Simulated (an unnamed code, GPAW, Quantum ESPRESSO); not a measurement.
# Bands by layer and vacuum level of monolayer GeS2, part 6 of 8

How far below the vacuum do the levels of monolayer GeS2 lie, and where along the normal do they sit?

unnamed code, Quantum ESPRESSO 7.5 and GPAW 26.7.0; DFT, LDA, plane-wave PAW, default files, scalar-relativistic (the session's first sound run).

So far. Step 4 (Layer-resolved bands, DOS and potential): The largest force component on a free atom is 0.077 eV/Å. The relaxation held a dispersion term that this run leaves out, so the two needn't agree; the term doesn't enter the levels.

## (8) Projected DOS and spectra

Level of this step: DFT, LDA, plane waves, ultrasoft GBRV pseudopotentials, scalar-relativistic (Quantum ESPRESSO).

projwfc.x splits the states by atom and shell, which the spectra need, since each shell has its own cross section.

Contents of projwfc.in:

```
&projwfc
  prefix = 'pes'
  outdir = './tmp'
  filpdos = 'pes'
  ngauss = 0
  degauss = 0.00882
  DeltaE = 0.05
  Emin = -31.31
  Emax = 10.69
/
```

Command:

```bash
$ OMP_NUM_THREADS=1 mpirun -n 4 projwfc.x -in projwfc.in > projwfc.out
```

Log:

```text
[banner, memory and clock lines left out]
Program PROJWFC v.7.5 starts

          URL

     ./tmp/pes.save/

     IMPORTANT: XC functional enforced from input :
     Exchange-correlation= PZ
                           (   1   1   0   0   0   0   0)
     Any further DFT definition will be discarded
     Please, verify this is what you really want

     negative rho (up, down):  4.657E-05 0.000E+00

     Gaussian broadening (read from input): ngauss,degauss=   0    0.008820

     Calling projwave ....
     one sub-group per band group will be used

     linear algebra parallelized on   4 procs

  Problem Sizes
  natomwfc =           17
  nx       =            9
  nbnd     =           21
  nkstot   =           15
  npwx     =         1523
  nkb      =           54

     Atomic states used for projection
     (read from pseudopotential files):

     state #   1: atom   1 (S  ), wfc  1 (l=0 m= 1)
     state #   2: atom   1 (S  ), wfc  2 (l=1 m= 1)
     state #   3: atom   1 (S  ), wfc  2 (l=1 m= 2)
     state #   4: atom   1 (S  ), wfc  2 (l=1 m= 3)
     state #   5: atom   2 (Ge ), wfc  1 (l=2 m= 1)
     state #   6: atom   2 (Ge ), wfc  1 (l=2 m= 2)
     state #   7: atom   2 (Ge ), wfc  1 (l=2 m= 3)
     state #   8: atom   2 (Ge ), wfc  1 (l=2 m= 4)
     state #   9: atom   2 (Ge ), wfc  1 (l=2 m= 5)
     state #  10: atom   2 (Ge ), wfc  2 (l=0 m= 1)
     state #  11: atom   2 (Ge ), wfc  3 (l=1 m= 1)
     state #  12: atom   2 (Ge ), wfc  3 (l=1 m= 2)
     state #  13: atom   2 (Ge ), wfc  3 (l=1 m= 3)
     state #  14: atom   3 (S  ), wfc  1 (l=0 m= 1)
     state #  15: atom   3 (S  ), wfc  2 (l=1 m= 1)
     state #  16: atom   3 (S  ), wfc  2 (l=1 m= 2)
     state #  17: atom   3 (S  ), wfc  2 (l=1 m= 3)

 k =   0.0000000000  0.0000000000  0.0000000000
==== e(   1) =   -27.32969 eV ====
     psi = 0.996*[#   8]+0.001*[#   1]+0.001*[#  14]
    |psi|^2 = 1.000
==== e(   2) =   -27.30759 eV ====
     psi = 0.499*[#   6]+0.499*[#   7]
    |psi|^2 = 1.000
==== e(   3) =   -27.30759 eV ====
     psi = 0.499*[#   6]+0.499*[#   7]
    |psi|^2 = 1.000
==== e(   4) =   -27.28114 eV ====
     psi = 0.999*[#   5]
    |psi|^2 = 1.000
==== e(   5) =   -27.23463 eV ====
     psi = 1.000*[#   9]
    |psi|^2 = 1.000
==== e(   6) =   -17.26390 eV ====
     psi = 0.376*[#  10]+0.280*[#   1]+0.280*[#  14]+0.030*[#   2]+0.030*[#  15]

    |psi|^2 = 0.995
==== e(   7) =   -15.02589 eV ====
     psi = 0.352*[#   1]+0.352*[#  14]+0.287*[#  11]+0.002*[#   8]
    |psi|^2 = 0.996
==== e(   8) =    -8.41541 eV ====
     psi = 0.224*[#   2]+0.224*[#  15]+0.196*[#  10]+0.173*[#   1]+0.173*[#  14]

    |psi|^2 = 0.990
==== e(   9) =    -5.20468 eV ====
     psi = 0.293*[#   3]+0.293*[#  17]+0.159*[#  12]+0.159*[#  13]+0.042*[#   4]
          +0.042*[#  16]
    |psi|^2 = 0.989
==== e(  10) =    -5.20468 eV ====
     psi = 0.293*[#   3]+0.293*[#  17]+0.159*[#  12]+0.159*[#  13]+0.042*[#   4]
          +0.042*[#  16]
    |psi|^2 = 0.989
==== e(  11) =    -4.46927 eV ====
     psi = 0.484*[#   2]+0.484*[#  15]+0.005*[#   1]+0.005*[#  14]+0.004*[#  11]
          +0.001*[#   8]
    |psi|^2 = 0.983
==== e(  12) =    -2.45709 eV ====
     psi = 0.390*[#   4]+0.390*[#  16]+0.095*[#   3]+0.095*[#  17]+0.011*[#  12]
          +0.011*[#  13]
    |psi|^2 = 0.991
==== e(  13) =    -2.45709 eV ====
     psi = 0.390*[#   4]+0.390*[#  16]+0.095*[#   3]+0.095*[#  17]+0.011*[#  12]
          +0.011*[#  13]
    |psi|^2 = 0.991
==== e(  14) =    -0.51072 eV ====
     psi = 0.378*[#  10]+0.220*[#   2]+0.220*[#  15]+0.045*[#   1]+0.045*[#  14]

    |psi|^2 = 0.907
==== e(  15) =    -0.11978 eV ====
     psi = 0.585*[#  11]+0.119*[#   1]+0.119*[#  14]+0.003*[#   2]+0.003*[#  15]

    |psi|^2 = 0.830
==== e(  16) =     2.84550 eV ====
     psi = 0.004*[#  10]
    |psi|^2 = 0.005
[...]
psi = 0.031*[#  11]+0.006*[#   1]+0.006*[#  14]
[...]
psi = 0.010*[#  10]
[...]
psi = 0.293*[#  12]+0.293*[#  13]+0.106*[#   3]+0.106*[#  17]+0.063*[#   4]
          +0.063*[#  16]
[...]
psi = 0.293*[#  12]+0.293*[#  13]+0.106*[#   3]+0.106*[#  17]+0.063*[#   4]
          +0.063*[#  16]
[...]
psi = 0.014*[#  10]
[...]
k =   0.0000000000  0.1250000000  0.0000000000
[...]
psi = 0.882*[#   8]+0.057*[#   6]+0.057*[#   7]+0.001*[#   1]+0.001*[#   5]
          +0.001*[#  14]
[...]
psi = 0.441*[#   6]+0.441*[#   7]+0.112*[#   8]+0.003*[#   5]
[...]
psi = 0.499*[#   6]+0.499*[#   7]
[...]
psi = 0.995*[#   5]+0.003*[#   8]
[...]
psi = 1.000*[#   9]
[...]
psi = 0.352*[#  10]+0.274*[#   1]+0.274*[#  14]+0.027*[#   2]+0.027*[#  15]
          +0.016*[#  12]+0.016*[#  13]+0.004*[#   3]+0.004*[#  17]
[...]
psi = 0.357*[#   1]+0.357*[#  14]+0.267*[#  11]+0.004*[#  12]+0.004*[#  13]
          +0.002*[#   8]
[...]
psi = 0.227*[#  10]+0.189*[#   2]+0.189*[#  15]+0.169*[#   1]+0.169*[#  14]
          +0.018*[#   3]+0.018*[#  17]+0.004*[#  12]+0.004*[#  13]+0.003*[#  11]

[...]
psi = 0.218*[#   3]+0.218*[#  17]+0.138*[#  12]+0.138*[#  13]+0.072*[#   2]
          +0.072*[#  15]+0.035*[#  11]+0.035*[#   4]+0.035*[#  16]+0.008*[#  10]
          +0.007*[#   1]+0.007*[#  14]
[...]
+0.038*[#  16]
[...]
+0.011*[#   1]+0.011*[#  14]+0.009*[#   4]+0.009*[#  16]
[...]
+0.041*[#  15]+0.017*[#  12]+0.017*[#  13]+0.004*[#   1]+0.004*[#  14]

[...]
+0.010*[#  13]
[...]
+0.065*[#  14]+0.006*[#   3]+0.006*[#  17]
[...]
+0.066*[#  17]+0.046*[#   2]+0.046*[#  15]+0.002*[#  12]+0.002*[#  13]

[...]
+0.044*[#  16]+0.014*[#  11]+0.013*[#   1]+0.013*[#  14]+0.006*[#   2]
          +0.006*[#  15]+0.003*[#  10]
[...]
+0.001*[#   2]+0.001*[#  15]
[...]
+0.058*[#  16]
[...]
+0.016*[#  16]+0.007*[#  11]+0.002*[#   1]+0.002*[#  14]+0.001*[#   2]
          +0.001*[#  15]
[...]
+0.005*[#   4]+0.005*[#  16]
[...]
+0.001*[#   2]+0.001*[#  15]
[...]
k =   0.0000000000  0.2500000000  0.0000000000
[...]
+0.001*[#  14]
[...]
psi = 0.651*[#   8]+0.154*[#   6]+0.154*[#   7]+0.039*[#   5]
[...]
+0.004*[#  14]+0.002*[#  12]+0.002*[#  13]
[...]
+0.004*[#   2]+0.004*[#  15]+0.003*[#  12]+0.003*[#  13]
[...]
k =   0.2500000000  0.2500000000  0.0000000000
[...]
psi = 0.498*[#   6]+0.498*[#   7]+0.002*[#   5]
[...]
psi = 0.860*[#   8]+0.069*[#   6]+0.069*[#   7]
[...]
psi = 0.997*[#   5]
[...]
psi = 0.999*[#   9]
[...]
+0.037*[#  12]+0.037*[#  13]+0.016*[#   4]+0.016*[#  16]
[...]
+0.040*[#  14]+0.036*[#   4]+0.036*[#  16]+0.033*[#  10]
[...]
+0.015*[#  12]+0.015*[#  13]+0.013*[#   2]+0.013*[#  15]
[...]
k =   0.2500000000  0.3750000000  0.0000000000
[...]
psi = 0.999*[#   9]
[...]
+0.016*[#  11]+0.001*[#  10]
[...]
+0.030*[#  14]+0.004*[#  10]
[...]
+0.005*[#  14]+0.004*[#   3]+0.004*[#  17]+0.001*[#  11]
[...]
+0.016*[#  11]+0.012*[#  10]
[...]
+0.012*[#  17]+0.007*[#  11]
[...]
+0.003*[#   4]+0.003*[#  16]
[...]
k =   0.2500000000 -0.5000000000  0.0000000000
[...]
psi = 0.787*[#   5]+0.210*[#   8]+0.001*[#   6]+0.001*[#   7]
[...]
psi = 0.999*[#   9]
[...]
+0.019*[#   2]+0.019*[#  15]
[...]
+0.012*[#  12]+0.012*[#  13]+0.005*[#   2]+0.005*[#  15]
[...]
psi = 0.002*[#   4]+0.002*[#  16]
[...]
psi = 0.002*[#  10]
[...]
k =   0.3750000000  0.3750000000  0.0000000000
[...]
psi = 0.498*[#   6]+0.498*[#   7]+0.001*[#   1]+0.001*[#  14]
[...]
psi = 0.980*[#   8]+0.010*[#   6]+0.010*[#   7]
[...]
psi = 0.999*[#   5]
[...]
psi = 0.999*[#   9]
[...]
+0.005*[#   2]+0.005*[#  15]+0.001*[#   6]+0.001*[#   7]
[...]
+0.014*[#  12]+0.014*[#  13]+0.004*[#   2]+0.004*[#  15]
[...]
+0.014*[#   2]+0.014*[#  15]+0.002*[#   4]+0.002*[#  16]
[...]
+0.014*[#  17]+0.003*[#  12]+0.003*[#  13]+0.001*[#  10]
[...]
+0.006*[#  14]+0.001*[#  11]+0.001*[#  12]+0.001*[#  13]
[...]
+0.006*[#   4]+0.006*[#  16]+0.003*[#   1]+0.003*[#  14]
[...]
+0.027*[#  17]+0.024*[#   1]+0.024*[#  14]+0.015*[#   4]+0.015*[#  16]
[...]
+0.027*[#   1]+0.027*[#  14]+0.022*[#   3]+0.022*[#  17]+0.008*[#   4]
[...]
psi = 0.072*[#  11]+0.053*[#   3]+0.053*[#  17]
[...]
+0.010*[#   2]+0.010*[#  15]+0.008*[#  12]+0.008*[#  13]
[...]
k =   0.3750000000 -0.5000000000  0.0000000000
[...]
psi = 0.498*[#   6]+0.498*[#   7]+0.001*[#   1]+0.001*[#  14]
[...]
psi = 0.576*[#   8]+0.416*[#   5]+0.003*[#   6]+0.003*[#   7]
[...]
psi = 0.583*[#   5]+0.414*[#   8]+0.001*[#   6]+0.001*[#   7]
[...]
psi = 0.999*[#   9]
[...]
+0.016*[#   3]+0.016*[#  11]+0.016*[#  17]+0.008*[#   2]+0.008*[#  15]
          +0.001*[#   6]+0.001*[#   7]
[...]
+0.006*[#  15]+0.002*[#   6]+0.002*[#   7]+0.001*[#   4]+0.001*[#  16]

[...]
+0.010*[#  11]+0.007*[#  12]+0.007*[#  13]+0.002*[#   2]+0.002*[#  15]

[...]
+0.005*[#   2]+0.005*[#  15]+0.003*[#  10]
[...]
+0.120*[#  13]+0.054*[#   1]+0.054*[#  14]
[...]
+0.052*[#  14]+0.026*[#   3]+0.026*[#  17]+0.012*[#  11]+0.001*[#  10]

[...]
+0.011*[#  13]+0.004*[#   1]+0.004*[#  14]
[...]
+0.004*[#  14]+0.001*[#  12]+0.001*[#  13]
[...]
+0.002*[#   1]+0.002*[#  14]
[...]
+0.029*[#   3]+0.029*[#  17]+0.023*[#   1]+0.023*[#  14]+0.007*[#  11]

[...]
+0.028*[#  14]+0.012*[#   4]+0.012*[#  16]
[...]
+0.008*[#  15]+0.002*[#   1]+0.002*[#  14]
[...]
psi = 0.160*[#  11]+0.087*[#   3]+0.087*[#  17]+0.001*[#  10]
[...]
+0.002*[#  14]
[...]
+0.022*[#   2]+0.022*[#  15]+0.012*[#   1]+0.012*[#  14]+0.001*[#  10]

[...]
+0.002*[#  13]
[...]
k =  -0.5000000000 -0.5000000000  0.0000000000
[...]
psi = 0.498*[#   6]+0.498*[#   7]+0.001*[#   1]+0.001*[#  14]
[...]
psi = 0.498*[#   6]+0.498*[#   7]+0.001*[#   1]+0.001*[#  14]
[...]
psi = 0.999*[#   5]
[...]
psi = 0.999*[#   8]
[...]
psi = 0.999*[#   9]
[...]
psi = 0.401*[#   1]+0.401*[#  14]+0.090*[#  12]+0.090*[#  13]+0.006*[#   2]
          +0.006*[#  15]+0.002*[#   6]+0.002*[#   7]
[...]
psi = 0.401*[#   1]+0.401*[#  14]+0.090*[#  12]+0.090*[#  13]+0.006*[#   2]
          +0.006*[#  15]+0.002*[#   6]+0.002*[#   7]
[...]
psi = 0.597*[#  10]+0.196*[#   3]+0.196*[#  17]
[...]
psi = 0.364*[#  11]+0.312*[#   3]+0.312*[#  17]
[...]
psi = 0.304*[#   2]+0.304*[#  15]+0.134*[#  12]+0.134*[#  13]+0.059*[#   1]
          +0.059*[#  14]
[...]
psi = 0.304*[#   2]+0.304*[#  15]+0.134*[#  12]+0.134*[#  13]+0.059*[#   1]
          +0.059*[#  14]
[...]
psi = 0.486*[#   4]+0.486*[#  16]
[...]
psi = 0.499*[#   4]+0.499*[#  16]
[...]
==== e(  14) =    -0.26055 eV ====
     psi = 0.351*[#  10]+0.291*[#   3]+0.291*[#  17]
    |psi|^2 = 0.934
==== e(  15) =     0.84966 eV ====
     psi = 0.218*[#  12]+0.218*[#  13]+0.153*[#   2]+0.153*[#  15]+0.025*[#   1]
          +0.025*[#  14]
    |psi|^2 = 0.793
==== e(  16) =     0.84966 eV ====
     psi = 0.218*[#  12]+0.218*[#  13]+0.153*[#   2]+0.153*[#  15]+0.025*[#   1]
          +0.025*[#  14]
    |psi|^2 = 0.793
==== e(  17) =     4.22891 eV ====
     psi = 0.013*[#   4]+0.013*[#  16]
    |psi|^2 = 0.026
==== e(  18) =     5.15526 eV ====
     psi = 0.248*[#  11]+0.112*[#   3]+0.112*[#  17]
    |psi|^2 = 0.472
==== e(  19) =     6.72922 eV ====
     psi = 0.028*[#  12]+0.028*[#  13]+0.024*[#   2]+0.024*[#  15]+0.006*[#   1]
          +0.006*[#  14]
    |psi|^2 = 0.115
==== e(  20) =     6.72922 eV ====
     psi = 0.028*[#  12]+0.028*[#  13]+0.024*[#   2]+0.024*[#  15]+0.006*[#   1]
          +0.006*[#  14]
    |psi|^2 = 0.115
==== e(  21) =     7.77940 eV ====

    |psi|^2 = 0.001

Lowdin Charges:

     Atom #   1: total charge =   6.1954, s =  1.7383,
     Atom #   1: total charge =   6.1954, p =  4.4571, pz=  1.4367, px=  1.2158, py=  1.8046,
     Atom #   1: total charge =   6.1954, d =  0.0000, dz2=  0.0000, dxz=  0.0000, dyz=  0.0000, dx2-y2=  0.0000, dxy=  0.0000,
     Atom #   2: total charge =  13.4432, s =  1.2029,
     Atom #   2: total charge =  13.4432, p =  2.2427, pz=  0.7220, px=  0.7603, py=  0.7603,
     Atom #   2: total charge =  13.4432, d =  9.9976, dz2=  1.9997, dxz=  1.9993, dyz=  1.9993, dx2-y2=  1.9994, dxy=  1.9999,
     Atom #   3: total charge =   6.1954, s =  1.7383,
     Atom #   3: total charge =   6.1954, p =  4.4571, pz=  1.4367, px=  1.8046, py=  1.2158,
     Atom #   3: total charge =   6.1954, d =  0.0000, dz2=  0.0000, dxz=  0.0000, dyz=  0.0000, dx2-y2=  0.0000, dxy=  0.0000,
     Spilling Parameter:   0.0064
```

This step gave:

- gap from the DOS mesh: 1.469 eV

Simulated valence spectra by photon energy, shown to 13 eV, since a deeper line would dwarf them at some energies; the 100 % can be that line's tail at the edge; this run's widths, added to any smearing of the DOS itself: Gaussian 0.6 eV, Lorentzian 0.1 eV plus 0.08 an eV of depth. Intensity against binding energy, zero at the valence-band maximum; values in % of the maximum within 13 eV:

| binding energy (eV) | 21.2 eV | 60 eV | 100 eV | 1486.7 eV | 9251.7 eV |
| --- | --- | --- | --- | --- | --- |
| -1 | 2.03 | 2.55 | 2.95 | 2.01 | 0.836 |
| 0 | 27.9 | 29.0 | 29.8 | 12.3 | 2.42 |
| 1 | 57.9 | 60.0 | 61.0 | 25.3 | 5.22 |
| 2 | 80.5 | 83.9 | 84.9 | 36.3 | 8.54 |
| 3 | 98.9 | 99.0 | 99.2 | 54.7 | 20.0 |
| 4 | 69.7 | 68.5 | 67.7 | 49.0 | 24.4 |
| 5 | 52.6 | 51.9 | 50.8 | 42.2 | 23.2 |
| 6 | 15.8 | 19.5 | 18.8 | 19.0 | 15.6 |
| 7 | 11.5 | 25.2 | 22.3 | 30.1 | 35.9 |
| 8 | 12.6 | 27.1 | 24.1 | 34.7 | 43.9 |
| 9 | 9.50 | 22.0 | 19.9 | 29.4 | 38.3 |
| 10 | 2.86 | 10.5 | 9.94 | 14.8 | 16.6 |
| 11 | 1.09 | 13.0 | 11.5 | 18.7 | 18.0 |
| 12 | - | 42.0 | 32.5 | 59.1 | 57.9 |

Maxima picked by a test of local sharpness, so broad peaks and shoulders can be missing; peaks within 0.45 eV of a curve's cut are left out. Valence peaks, by row:

| photon energy (eV) | binding energy (eV) | height (% of the maximum within 13 eV) | main shell | its share (%) |
| --- | --- | --- | --- | --- |
| 21.2 | 8.363 | 13.9 | S 3p | 83.22 |
| 21.2 | 4.813 | 54.33 | S 3p | 76.41 |
| 21.2 | 3.113 | 100 | S 3p | 88.43 |
| 21.2 | 0.6628 | 62.38 | S 3p | 98.49 |
| 60 | 25.21 | 130.5 | Ge 3d | 99.51 |
| 60 | 12.71 | 70.92 | S 3s | 92.79 |
| 60 | 8.363 | 29.77 | S 3p | 40.01 |
| 60 | 7.263 | 25.82 | S 3s | 41.96 |
| 60 | 4.813 | 54.33 | S 3p | 78.41 |
| 60 | 3.113 | 100 | S 3p | 90.72 |
| 60 | 0.6628 | 64.35 | S 3p | 97.96 |
| 100 | 25.21 | 396.6 | Ge 3d | 99.87 |
| 100 | 12.71 | 53.68 | S 3s | 86.41 |
| 100 | 8.363 | 26.44 | S 3p | 45.61 |
| 100 | 7.263 | 22.85 | S 3p | 45.51 |
| 100 | 4.813 | 53.04 | S 3p | 81.33 |
| 100 | 3.113 | 100 | S 3p | 91.86 |
| 100 | 0.6628 | 65.51 | S 3p | 97.44 |
| 1487 | 25.21 | 355.5 | Ge 3d | 99.79 |
| 1487 | 12.76 | 100 | S 3s | 84.11 |
| 1487 | 8.363 | 38.67 | Ge 4s | 41.19 |
| 1487 | 7.313 | 31.73 | S 3s | 43.54 |
| 1487 | 4.863 | 43.5 | S 3p | 36.35 |
| 1487 | 3.313 | 58.96 | S 3p | 54.85 |
| 1487 | 0.6628 | 26.54 | S 3p | 88.53 |
| 9252 | 25.21 | 21.86 | Ge 3d | 96.48 |
| 9252 | 12.76 | 100 | S 3s | 86.49 |
| 9252 | 8.413 | 49.88 | Ge 4s | 67.09 |
| 9252 | 4.863 | 23.86 | S 3s | 53.59 |
| 9252 | 3.613 | 26.64 | S 3s | 45.06 |

Spectra as before, but with a recipe of its own (widths, and in some runs the light), which changes peak heights and what is resolved: Gaussian 0.6 eV, Lorentzian 0.1 eV plus 0.08 times the binding energy, linear light, analyser at 0°, emission 30° from the normal, Fermi edge at 20 K; some photon energies differ too.

(Part 6 of 8 ends here.)

[Logs are printed without paths, hosts, clocks, repeated set-up lines and the standing remarks that a program may print on its own settings, such as how far it seeks lower states.]

[Hosts, paths, dates, database ids (printed as entryN), source tags and the programs' standing remarks are cut or masked in the printed files.]

[Maps of the electrostatic potential energy from the unnamed code leave out the sawtooth potential of an applied field or a dipole correction, so their vacuum need not be flat; work functions include it.]
